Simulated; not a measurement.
## Angle-resolved view of monolayer T-TaS2

How far below the vacuum do the levels of monolayer T-TaS2 lie, and where along the normal do they sit? The plain 1×1 cell leaves out the charge-density wave that the real sheet forms.

Main program and level: unnamed code; DFT, PBEsol, plane-wave PAW, default files, scalar-relativistic, in the first sound run; inputs show where later runs differ.

Most raw output is cut from this account.

## Step 1: The structure

The cell holds 3 atoms: 2 S and 1 Ta. Cell: a = 3.350 Å, b = 3.350 Å, c = 17.930 Å, α = 90.0°, β = 90.0°, γ = 120.0°. It derives from TaS2. How the cell was made: sheets cut from a layered crystal; 1 sheet. Regions: L1, 1 atom (1 S); L2, 1 atom (1 Ta); L3, 1 atom (1 S). Vacuum lies along c.

Structure file:

```cif
data_structure
_symmetry_space_group_name_H-M 'P 1'
_symmetry_Int_Tables_number 1
_cell_length_a 3.3500
_cell_length_b 3.3500
_cell_length_c 17.9300
_cell_angle_alpha 90.000
_cell_angle_beta 90.000
_cell_angle_gamma 120.000
_cell_volume 174.26
loop_
_atom_site_label
_atom_site_type_symbol
_atom_site_fract_x
_atom_site_fract_y
_atom_site_fract_z
_atom_site_occupancy
S1 S 0.33333 0.66667 0.58171 1
Ta2 Ta 0.00000 0.00000 0.50000 1
S3 S 0.66667 0.33333 0.41829 1
```

## Step 2: Relaxing the atoms

The cut or typed positions aren't at rest, and spectra shift with geometry, so the relaxation comes first. A dispersion term is on.

The input, input.yaml:

```yaml
crystal:
  lattice:
    - [3.35, 0.0, 0.0]
    - [-1.675, 2.901185103, 0.0]
    - [0.0, 0.0, 17.93]
  atoms:
    - { symbol: S, position: [0.333333333, 0.666666667, 0.581706637] }
    - { symbol: Ta, position: [0.0, 0.0, 0.5], spin: -0.6 }
    - { symbol: S, position: [0.666666667, 0.333333333, 0.418293363] }
magnetization:
  spin_polarized: true
kpoints:
  mp_grid: { grid: [6, 6, 1] }
scf:
  occupations: { method: fermi_dirac, width: 0.02 }
  n_extra_bands: 8
hamiltonian:
  xc: pbesol
  pseudopotentials: { kind: paw }
  dispersion: d3bj
output:
  forces: true
  write_potential: true
  volumetric_format: []
relax:
  f_tol: 0.03
  max_steps: 45
```

On the command line:

```sh
dft run input.yaml --threads 4 --pin off --max-ram 10240MiB --backend cpu --events-out ev --progress --plain --runs-dir out
```

Wall time 3.8 s (4 threads of AMD EPYC 7R13 (Zen 3), shared host); peak memory 0.51 GiB; 13 s of CPU time.

Step by step:

| step | energy less that of the first step (eV) | largest force component (eV/Å) |
| --- | --- | --- |
| 1 | 0.0000 | 0.7235 |
| 2 | -0.0234 | 0.3181 |
| 3 | -0.0313 | 0.0272 |
| 4 | -0.0313 | 0.0264 |

Forces are held to the 12 operations that the run works with; a distortion that breaks them can't arise in this run.

The atoms that moved most (Å):

```csv
atom,dx,dy,dz,length
S1,0.000,0.000,0.046,0.046
S3,0.000,0.000,-0.046,0.046
```

Final coordinates:

```xyz
3
Lattice="3.3500 0.0000 0.0000 -1.6750 2.9012 0.0000 0.0000 0.0000 17.9300" Properties=species:S:1:pos:R:3
S     0.0000    1.9341   10.4764
Ta    0.0000    0.0000    8.9650
S     1.6750    0.9671    7.4536
```

This step gave:

- free energy: -11580.1580 eV
- energy at zero smearing: -11580.1553 eV
- smearing term TS: 0.005364 eV
- Fermi energy: 0.2232 eV
- symmetry operations: 12
- work function, upper face: 4.891 eV
- work function, lower face: 4.891 eV

The relaxation ends 10 meV an atom lower, with a largest force component of 0.026 eV/Å. No moment survives the cycle: this start ends non-magnetic.

## Step 3: Layer-resolved bands, DOS and potential

The main run: bands along the zone's path, the projected DOS and the planar potential.

The input, input.yaml:

```yaml
crystal:
  lattice:
    - [3.3500000002, 0.0, 0.0]
    - [-1.6750000001, 2.9011851028, 0.0]
    - [0.0, 0.0, 17.93]
  atoms:
    - { symbol: S, position: [0.3333333333, 0.6666666667, 0.5842927454] }
    - { symbol: Ta, position: [0.0, 0.0, 0.5], spin: -0.6 }
    - { symbol: S, position: [0.6666666667, 0.3333333333, 0.4157072546] }
magnetization:
  spin_polarized: true
kpoints:
  mp_grid: { grid: [12, 12, 1] }
scf:
  occupations: { method: fermi_dirac, width: 0.02 }
  n_extra_bands: 8
hamiltonian:
  xc: pbesol
  pseudopotentials: { kind: paw }
output:
  forces: true
  write_potential: true
  volumetric_format: []
  efg: { contact_densities: true }
  dos:
    projected: true
    de: 0.05
    e_range: [-30, 12]
    method: { smearing: { sigma: 0.12, scheme: gaussian } }
  eigenstates:
    kpoints:
      - [0.33333333, 0.33333333, 0.0]
      - [0.31666667, 0.31666667, 0.0]
      - [0.3, 0.3, 0.0]
      - [0.28333333, 0.28333333, 0.0]
      - [0.26666667, 0.26666667, 0.0]
      - [0.25, 0.25, 0.0]
      # [... 40 more points ...]
      - [0.36666667, 0.26666667, 0.0]
      - [0.35, 0.3, 0.0]
    e_range: [-8.0, 6.0]
    unfold:
      supercell_matrix: [[1, 0, 0], [0, 1, 0], [0, 0, 1]]
      layers:
        axis: 3
        edges: [0.192618, 0.43678, 0.466537, 0.533463, 0.563219, 0.807382]
```

Elapsed: 7.1 s, on 4 threads; peak memory 0.66 GiB.

Numbers from this step:

* free energy: -11579.5105 eV
* energy at zero smearing: -11579.5092 eV
* smearing term TS: 0.002631 eV
* Fermi energy: 0.08023 eV
* zero of energy: Fermi level
* share of occupied states in no projected shell: 0.0116 of the occupied states in the window
* DOS at the Fermi level: 1.658 states/eV/cell
* work function, upper face: 5.050 eV
* work function, lower face: 5.050 eV

A(k,E), total, spin up over k along the path and E. Zero: Fermi level.

Ten even steps from '_' (0.0 eV⁻¹) to '@' (5.2 eV⁻¹), each cell a mean:
```
==..________::______::++@@**::::::----++--..____::::..__::==
__..::::____..==****==::..::--::....::______________::--..__
______..::::::________________..::..________::--::..________
____------::::__________________________::====::------______
::::________..--____________________--**==..______..::++++..
##==::__________::..____________==**--__________________..##
__::==++==------::----______--++::______________________::..
________::::------==**##**##==..____________________..::____
______________________..--....::::::______________::::______
______________________--++==______..----::..____::..________
____________________==--__::==::__________..::::____________
____________::----==::______::--**++--::::----::..__________
______..--::____--==::::--::----____::==::______::__________
__..--::____::==::______________..______..::::::::==----::__
@@**--..--**==::....__________..====--::..__________::==##@@
__..--##==____--::::--++**++==::__......==++++++++++++==..__
__..--__..----__::::..______..::::__----..__::--::..__::..__
**++----==++**++..______________..::--------::....::::--==**
::--::----______::::__________::--::::--..______________----
____________________::::--::::..________..::________::::____
____________________________________________::::--::________
____________________________________________________________
```
Columns: k along the path (Å⁻¹) from 0 to 2.96; rows upwards: E (eV) from -7.7 to 4.47.

A(k,E), total, spin dn over k along the path and E. Zero: Fermi level.

Values in eV⁻¹, 12 rows by 16 columns, each cell a mean:
```
1.0 0.6 0.1 0.9 1.5 1.8 2.7 2.1 1.0 1.3 1.6 0.4 0.3 0.9 1.0 1.1
0.1 1.1 1.7 1.0 0.5 0.3 0.1 0.1 0.7 0.5 0.1 0.8 1.4 0.9 0.3 0.1
1.8 0.3 0.1 0.8 0.7 0.1 0.0 0.0 0.1 1.5 1.9 1.1 0.5 0.9 1.6 1.9
1.2 1.9 1.6 1.1 1.2 1.6 0.6 1.3 1.8 0.5 0.1 0.0 0.0 0.0 0.3 1.1
0.0 0.0 0.3 0.8 0.9 1.2 2.4 1.6 0.9 0.7 0.1 0.0 0.0 0.6 0.6 0.0
0.0 0.0 0.0 0.1 0.1 1.1 1.7 1.6 0.5 0.4 1.0 1.0 0.8 0.4 0.0 0.0
0.0 0.1 0.7 1.0 1.8 1.8 0.6 1.1 1.9 1.8 1.6 1.1 1.0 0.4 0.1 0.0
1.9 1.1 0.8 1.8 1.1 0.1 0.5 0.2 0.6 0.4 0.3 0.9 0.9 1.4 1.4 1.8
1.2 2.3 2.2 1.0 1.0 1.7 1.9 1.8 1.3 1.7 1.8 1.9 2.0 1.9 2.5 1.4
2.3 1.4 1.9 2.0 1.5 0.2 0.1 0.1 0.7 1.7 1.4 1.0 0.9 1.0 1.0 2.2
0.6 0.8 0.3 0.1 0.5 1.0 1.0 0.9 0.9 0.2 0.6 0.7 0.1 0.4 0.9 0.6
0.0 0.0 0.0 0.0 0.0 0.0 0.0 0.0 0.0 0.0 0.0 0.2 0.7 0.6 0.1 0.0
```
Columns: k along the path (Å⁻¹) from 0 to 2.96; rows upwards: E (eV) from -7.7 to 4.47.

A(k,E), top over k along the path and E. Zero: Fermi level.

Ten even steps from '0' (0.01 eV⁻¹) to '9' (3.17 eV⁻¹), each cell a mean:
```
200000100025862112242000120012
011100134542123211200000001210
000011100000000121000000000000
000000000000000000000100000000
000000010000000000121000000110
321000001000000023100000000003
002322221220002310000000000010
000011111233342000000000000100
000000000000100111000000011000
000000000003640000211100100000
000000000033024200000111000000
000001333420002355322333100000
000132002422222300242000200000
013200232000000010001222243320
962135320000000033211000002479
013640021123332101113444444410
013002201110000110331013210210
542234441000000002223321122345
232220002200000222120000000023
000000000022222000001200002200
000000000000000000000022210000
000000000000000000000000000000
```
Columns: k along the path (Å⁻¹) from 0 to 2.96; rows upwards: E (eV) from -7.7 to 4.47.

A(k,E), middle over k along the path and E. Zero: Fermi level.

Ten even steps from '0' (0.0 eV⁻¹) to '9' (4.4 eV⁻¹), each cell a mean:
```
310000100013531112242000110013
012100134432012111200000002210
000122200000000121000035410000
015553300000000000002675665100
230000130000000000386300024872
952000002100000036400000000029
024643322320002520000000000031
000023333356674100000000001200
000000000001411222000000012000
000000000000000001322100100000
000000000010001100000111000000
000000000100000121100000000000
000000001100000100010000000000
001000111000000000000111111100
432012110000000122110000000134
001320011235553200002333333200
001002101210001210120001100100
222223441000000002211100000112
010110002200000232120000000010
000000000022322000001100000100
000000000000000000000011110000
000000000000000000000000000000
```
Columns: k along the path (Å⁻¹) from 0 to 2.96; rows upwards: E (eV) from -7.7 to 4.47.

Peaks of A(k,E) at the labelled points: for each region the eleven nearest the zero at most, each over 6 % of that point's highest, and the highest may be left out; weight and spread sum the levels within three half widths or 0.3 eV, so near peaks share levels. Peaks of the spectral function, the first 40 of 69 rows:

| point | weight on | E (eV) | A (1/eV) | weight near the peak | rms spread of levels (eV) |
| --- | --- | --- | --- | --- | --- |
| K | total | -5.56 | 14.98 | 6 | 0.076 |
| K | total | -5.4 | 26.62 | 6 | 0.076 |
| K | total | -3.66 | 26.05 | 6 | 0.074 |
| K | total | -3.5 | 15.16 | 6 | 0.074 |
| K | total | 1.3 | 13.22 | 2 | 0 |
| K | total | 1.66 | 25.19 | 4 | 0 |
| K | total | 4.4 | 24.97 | 4 | 0 |
| K | top | -5.56 | 4.636 | 1.687 | 0.078 |
| K | top | -5.4 | 7.065 | 1.687 | 0.078 |
| K | top | -3.66 | 7.173 | 1.864 | 0.077 |
| K | top | -3.5 | 5.627 | 1.864 | 0.077 |
| K | top | 1.3 | 0.842 | 0.12 | 0 |
| K | top | 1.66 | 3.99 | 0.637 | 0 |
| K | top | 4.4 | 4.57 | 0.732 | 0 |
| K | middle | -5.56 | 1.564 | 0.942 | 0.063 |
| K | middle | -5.4 | 4.97 | 0.942 | 0.063 |
| K | middle | -3.66 | 7.236 | 1.243 | 0.041 |
| K | middle | 1.3 | 7.851 | 1.195 | 0 |
| K | middle | 1.66 | 12.93 | 2.051 | 0 |
| K | middle | 4.4 | 10.34 | 1.656 | 0 |
| Γ | total | -6.34 | 12.7 | 2 | 0 |
| Γ | total | -4 | 25.17 | 4 | 0 |
| Γ | total | -2.66 | 12.79 | 2 | 0 |
| Γ | total | -0.76 | 25.43 | 4 | 0 |
| Γ | total | 0.04 | 25.79 | 4 | 0 |
| Γ | total | 0.4 | 12.79 | 2 | 0 |
| Γ | total | 4.1 | 25.2 | 4 | 0 |
| Γ | total | 4.44 | 13.24 | 2 | 0 |
| Γ | top | -6.34 | 3.072 | 0.484 | 0 |
| Γ | top | -4 | 4.226 | 0.671 | 0 |
| Γ | top | -2.66 | 3.832 | 0.6 | 0 |
| Γ | top | -0.76 | 9.47 | 1.495 | 0 |
| Γ | top | 0.04 | 1.969 | 0.295 | 0 |
| Γ | top | 0.4 | 2.82 | 0.451 | 0 |
| Γ | top | 4.1 | 7.215 | 1.143 | 0 |
| Γ | top | 4.44 | 4.44 | 0.677 | 0 |
| Γ | middle | -6.34 | 4.909 | 0.774 | 0 |
| Γ | middle | -4 | 9.863 | 1.569 | 0 |
| Γ | middle | -2.66 | 1.615 | 0.25 | 0 |
| Γ | middle | -0.76 | 1.044 | 0.155 | 0 |

The DOS has structure finer than the step of the table below, so its rows give means over 0.5 eV, whole bins alone (the curve runs from -16.6 to 5.08 eV). Peaks (eV: height): total -13.22: 5.28, -5.12: 4.37, -4.33: 3.82, -3.92: 6.79; S 3p -5.12: 3.12, -4.33: 2.40, -3.92: 4.26, -2.83: 2.82; Ta 5d -3.92: 2.22, 1.68: 1.95, 2.27: 2.61, 2.77: 2.31; S 3s -13.22: 4.26; Ta 6p* 3.77: 0.402, 4.97: 1.39.

* holds the states left over by the projection beside any projected weight of its own. DOS against E, zero at the Fermi level; means over each step; values in states/eV/cell:

| E (eV) | total | S 3p | Ta 5d | S 3s | Ta 6p* | Ta 6s |
| --- | --- | --- | --- | --- | --- | --- |
| -15.5 | 0 | 0 | 0 | 0 | 0 | 0 |
| -15.0 | 0.109 | 0.00244 | 5.9e-5 | 0.0617 | 1.5e-4 | 0.0447 |
| -14.5 | 0.488 | 0.0145 | 0.00129 | 0.292 | 0.00228 | 0.178 |
| -14.0 | 0.650 | 0.0250 | 0.0124 | 0.431 | 0.00577 | 0.175 |
| -13.5 | 2.16 | 0.0462 | 0.291 | 1.64 | 0.0161 | 0.169 |
| -13.0 | 3.77 | 0.0565 | 0.520 | 3.08 | 0.0350 | 0.0725 |
| -12.5 | 0.818 | 0.0134 | 0.0456 | 0.737 | 0.0108 | 0.00822 |
| -12.0 | 5.7e-5 | 0 | 0 | 5.4e-5 | 0 | 0 |
| -11.5 | 0 | 0 | 0 | 0 | 0 | 0 |
| -11.0 | 0 | 0 | 0 | 0 | 0 | 0 |
| -10.5 | 0 | 0 | 0 | 0 | 0 | 0 |
| -10.0 | 0 | 0 | 0 | 0 | 0 | 0 |
| -9.5 | 0 | 0 | 0 | 0 | 0 | 0 |
| -9.0 | 0 | 0 | 0 | 0 | 0 | 0 |
| -8.5 | 0 | 0 | 0 | 0 | 0 | 0 |
| -8.0 | 0 | 0 | 0 | 0 | 0 | 0 |
| -7.5 | 3.3e-5 | 1.9e-5 | 9.4e-6 | 0 | 0 | 4.7e-6 |
| -7.0 | 0.247 | 0.139 | 0.0679 | 0.00363 | 0.00303 | 0.0331 |
| -6.5 | 0.892 | 0.507 | 0.239 | 0.0297 | 0.0121 | 0.104 |
| -6.0 | 1.51 | 0.875 | 0.390 | 0.0848 | 0.0212 | 0.143 |
| -5.5 | 2.35 | 1.47 | 0.643 | 0.101 | 0.0480 | 0.0923 |
| -5.0 | 2.88 | 2.03 | 0.626 | 0.0786 | 0.0692 | 0.0723 |
| -4.5 | 2.35 | 1.49 | 0.706 | 0.0710 | 0.0461 | 0.0369 |
| -4.0 | 4.59 | 2.87 | 1.49 | 0.136 | 0.0746 | 0.0238 |
| -3.5 | 2.21 | 1.50 | 0.554 | 0.0864 | 0.0473 | 0.0250 |
| -3.0 | 1.92 | 1.62 | 0.189 | 0.0496 | 0.0505 | 0.0121 |
| -2.5 | 2.60 | 2.11 | 0.348 | 0.0636 | 0.0571 | 0.0169 |
| -2.0 | 1.89 | 1.67 | 0.167 | 0.0107 | 0.0403 | 8.5e-4 |
| -1.5 | 0.402 | 0.285 | 0.101 | 0.00559 | 0.00756 | 0.00224 |
| -1.0 | 0.566 | 0.221 | 0.310 | 0.0137 | 0.0137 | 0.00770 |
| -0.5 | 1.12 | 0.381 | 0.675 | 0.0169 | 0.0332 | 0.0101 |
| 0.0 | 1.52 | 0.398 | 1.05 | 0.0147 | 0.0499 | 0.00856 |
| 0.5 | 1.13 | 0.352 | 0.736 | 0.00315 | 0.0367 | 0.00506 |
| 1.0 | 1.70 | 0.594 | 1.03 | 0.00220 | 0.0585 | 0.00887 |
| 1.5 | 1.60 | 0.442 | 1.08 | 0.00353 | 0.0556 | 0.0178 |
| 2.0 | 1.51 | 0.286 | 1.14 | 0.00458 | 0.0468 | 0.0233 |
| 2.5 | 2.12 | 0.235 | 1.74 | 0.00459 | 0.0476 | 0.0931 |
| 3.0 | 0.977 | 0.104 | 0.777 | 0.00647 | 0.0263 | 0.0634 |
| 3.5 | 2.23 | 0.695 | 1.11 | 0.107 | 0.307 | 0.00735 |
| 4.0 | 2.18 | 0.814 | 1.03 | 0.0535 | 0.269 | 0.00827 |
| 4.5 | 1.55 | 0.446 | 0.606 | 0.0772 | 0.349 | 0.0704 |

This run's widths, added to any smearing of the DOS itself: Gaussian 0.45 eV, Lorentzian 0.05 eV plus 0.03 an eV of depth. The intensity by binding energy, zero at the Fermi level; values in % of the maximum within 13 eV:

```csv
binding energy (eV),21.2 eV,40.8 eV,150 eV,1486.7 eV,9251.7 eV
-1.0,0.518,0.546,0.515,0.562,0.404
-0.5,1.54,1.67,0.928,1.54,1.15
0.0,22.5,25.2,7.42,21.5,16.7
0.5,39.7,43.9,16.7,38.0,29.0
1.0,21.7,23.5,11.8,21.0,15.6
1.5,13.4,12.6,16.8,12.9,7.78
2.0,29.2,23.2,57.2,27.9,12.7
2.5,42.9,36.0,77.2,42.5,22.0
3.0,35.4,30.0,63.1,35.5,18.9
3.5,55.8,54.2,65.5,56.0,36.0
4.0,98.7,98.7,98.8,97.5,64.6
4.5,59.8,59.2,63.2,59.4,39.5
5.0,56.9,54.3,70.7,56.9,36.9
5.5,50.7,49.9,58.3,52.2,36.4
6.0,32.1,32.1,36.0,34.5,26.4
6.5,19.9,19.9,21.5,21.1,16.7
7.0,7.77,7.83,8.35,8.28,6.61
7.5,1.87,1.98,2.28,2.27,1.80
8.0,0.939,1.09,1.35,1.38,1.13
8.5,0.621,0.812,1.06,1.15,0.984
9.0,0.452,0.699,0.970,1.11,0.993
9.5,0.348,0.672,0.988,1.20,1.11
10.0,0.278,0.720,1.12,1.42,1.36
10.5,0.228,0.862,1.40,1.86,1.82
11.0,0.191,1.18,2.00,2.73,2.71
11.5,-,1.93,3.39,4.71,4.73
12.0,-,4.42,8.16,11.4,11.5
12.5,-,17.1,32.4,45.3,45.4
13.0,-,42.6,71.0,103,103
13.5,-,31.5,51.9,75.9,77.7
14.0,-,10.9,22.1,30.8,34.2
14.5,-,5.16,12.4,16.9,20.2
15.0,-,2.40,5.65,7.71,9.28
15.5,-,1.12,2.30,3.18,3.59
16.0,-,0.696,1.33,1.84,2.00
16.5,-,0.492,0.908,1.25,1.34
```

Maxima picked by a test of local sharpness, so broad peaks and shoulders can be missing; peaks within 0.45 eV of a curve's cut are left out. Valence peaks, by row:

```
photon energy (eV)  binding energy (eV)  height (% of the maximum within 13 eV)  main shell  its share (%)
              21.2                  5.2                                   61.53       Ta 5d          62.41
              21.2                 3.95                                     100       Ta 5d          70.03
              21.2                 2.65                                   45.14        S 3p          57.14
              21.2                 0.45                                   40.26       Ta 5d           89.2
              40.8                13.15                                   45.27       Ta 5d           51.4
              40.8                  5.2                                   58.92       Ta 5d          75.96
              40.8                 3.95                                     100       Ta 5d          81.57
              40.8                 2.65                                    37.9       Ta 5d          58.99
              40.8                 0.45                                   44.52       Ta 5d          93.97
               150                 13.1                                   73.65        S 3s          95.27
               150                 5.15                                   75.92        S 3p          91.77
               150                 3.95                                     100        S 3p          89.98
               150                 2.65                                   81.85        S 3p          95.15
               150                 0.55                                   16.96        S 3p          79.44
              1487                13.15                                   107.6        S 3s          81.28
              1487                  5.2                                   61.74       Ta 5d          58.11
              1487                 3.95                                   98.66       Ta 5d          66.29
              1487                 2.65                                   45.03        S 3p          52.85
              1487                 0.45                                   38.45       Ta 5d          87.23
              9252                13.15                                   107.9        S 3s          82.55
              9252                 5.25                                   40.47       Ta 5d          71.97
              9252                 3.95                                   65.34       Ta 5d          81.11
              9252                 2.65                                   23.43       Ta 5d             62
              9252                 0.45                                   29.41       Ta 5d          92.41
```

From the Fermi level. Table of planar mean, electrostatic potential by z:

| z (Å) | planar mean, electrostatic potential (eV) |
| --- | --- |
| 0.0 | 5.05 |
| 0.5 | 5.05 |
| 1.0 | 5.05 |
| 1.5 | 5.05 |
| 2.0 | 5.05 |
| 2.5 | 5.05 |
| 3.0 | 5.05 |
| 3.5 | 5.05 |
| 4.0 | 5.05 |
| 4.5 | 5.05 |
| 5.0 | 5.03 |
| 5.5 | 4.96 |
| 6.0 | 4.60 |
| 6.5 | 2.75 |
| 7.0 | -4.00 |
| 7.5 | -7.47 |
| 8.0 | -7.53 |
| 8.5 | -11.5 |
| 9.0 | -16.6 |
| 9.5 | -10.3 |
| 10.0 | -7.62 |
| 10.5 | -7.26 |
| 11.0 | -2.93 |
| 11.5 | 3.26 |
| 12.0 | 4.69 |
| 12.5 | 4.98 |
| 13.0 | 5.03 |
| 13.5 | 5.05 |
| 14.0 | 5.05 |
| 14.5 | 5.05 |
| 15.0 | 5.05 |
| 15.5 | 5.05 |
| 16.0 | 5.05 |
| 16.5 | 5.05 |
| 17.0 | 5.05 |
| 17.5 | 5.05 |

[end of part 1 of 2]

[Logs are printed without paths, hosts, clocks, repeated set-up lines and the standing remarks that a program may print on its own settings, such as how far it seeks lower states.]

[Hosts, paths, dates, database ids (printed as entryN), source tags and the programs' standing remarks are cut or masked in the printed files.]

[Maps of the electrostatic potential energy from the program leave out the sawtooth potential of an applied field or a dipole correction, so their vacuum need not be flat; work functions include it.]
